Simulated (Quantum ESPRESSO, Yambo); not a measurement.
Related calculations, starting from FeS2 (Marcasite).

The structure is orthorhombic, space group Pnnm (No. 58). Conventional cell: a = 4.445 Å, b = 5.425 Å, c = 3.386 Å, α = 90.00°, β = 90.00°, γ = 90.00°. Fe has 6 S at 2.23 to 2.24 Å nearest. Nearest to S lie 3 Fe at 2.23 to 2.24 Å and 1 S at 2.29 Å. Farther neighbours and most contacts between anions are not listed.

```xyz
6
Lattice="4.4446 0.0000 0.0000 0.0000 5.4246 0.0000 0.0000 0.0000 3.3864" Properties=species:S:1:pos:R:3 pbc="T T T"
Fe    0.0000    0.0000    0.0000
Fe    2.2223    2.7123    1.6932
S     0.9191    2.0334    0.0000
S     3.5255    3.3912    0.0000
S     3.1414    0.6789    1.6932
S     1.3032    4.7457    1.6932
```

Geometry: measured (diffraction); atoms relaxed with PBE. The runs that relaxed it are not among those shown.

G0W0 on PBE (4×2×4 mesh, Godby-Needs plasmon pole) with the screening cutoff raised and the other setting held. Program: Yambo 5.3.0.

| run | 1000 × cutoff^(−3/2) (eV^(−3/2)) | G0W0 gap (eV) |
| --- | --- | --- |
| 114 bands, screening to 258.5 eV | 0.2406 | 0.270 |
| 114 bands, screening to 204.1 eV | 0.343 | 0.299 |
| 114 bands, screening to 81.6 eV | 1.357 | 0.506 |
| 114 bands, screening to 54.4 eV | 2.492 | 0.656 |

Fit the values against 1000 × cutoff^(−3/2) by a straight line and predict the withheld run, 114 bands, screening to 163.3 eV (1000 × cutoff^(−3/2) = 0.4792). How good is the prediction?

Least squares: the means are x = 1.108 and y = 0.433 eV; Σ(x − x̄)(y − ȳ) = 0.5703 and Σ(x − x̄)² = 3.316, so the slope is 0.172.

G0W0: 0.242 +0.1720 x eV, with an r.m.s. residual of 0.018 eV. It predicts 0.325 eV; the run gave 0.337 eV, a miss of +0.012 eV, 3 % of the range of the series. The prediction is good.

With all rows in place the slope between neighbours lies between +0.1323 and +0.281, so the series is no line and its intercept is not to be trusted; the two rows nearest to it give 0.203 eV.

Bands and cutoff are coupled, so one setting never gives the basis limit.

Limits: not at the basis limit; no spin polarisation; d states lean on the start; coarse k mesh.

Wall times in the study that this comes from, which may hold more runs than are used here (PBE, FeS2, 6 atoms, cutoff 82 Ry), on shared hosts:

| program | run | k-mesh | bands | hardware | wall time |
| --- | --- | --- | --- | --- | --- |
| Quantum ESPRESSO's pw.x | SCF | 6×4×6 | – | 4 MPI ranks of Arm Neoverse V1 | 76 s |
| Quantum ESPRESSO's pw.x | states at fixed density | 4×2×4 | 368 | 4 MPI ranks of Arm Neoverse V1 | 3.2 min |

Each time is that of one step. Some steps read the files of earlier runs, which need not all be listed here.

[Paths, hosts, dates, memory and timing lines, banners, echoed tables and standing remarks are left out of the program output.]

[Logs are printed without paths, hosts, clocks, repeated set-up lines and the standing remarks that a program may print on its own settings, such as how far it seeks lower states.]

[Runs of the session that timed out or met a known fault of the program may be left out.]

[Hosts, paths, dates, database ids (printed as entryN), source tags and the programs' standing remarks are cut or masked in the printed files.]

[This study's Quantum ESPRESSO runs used version 7.5.]
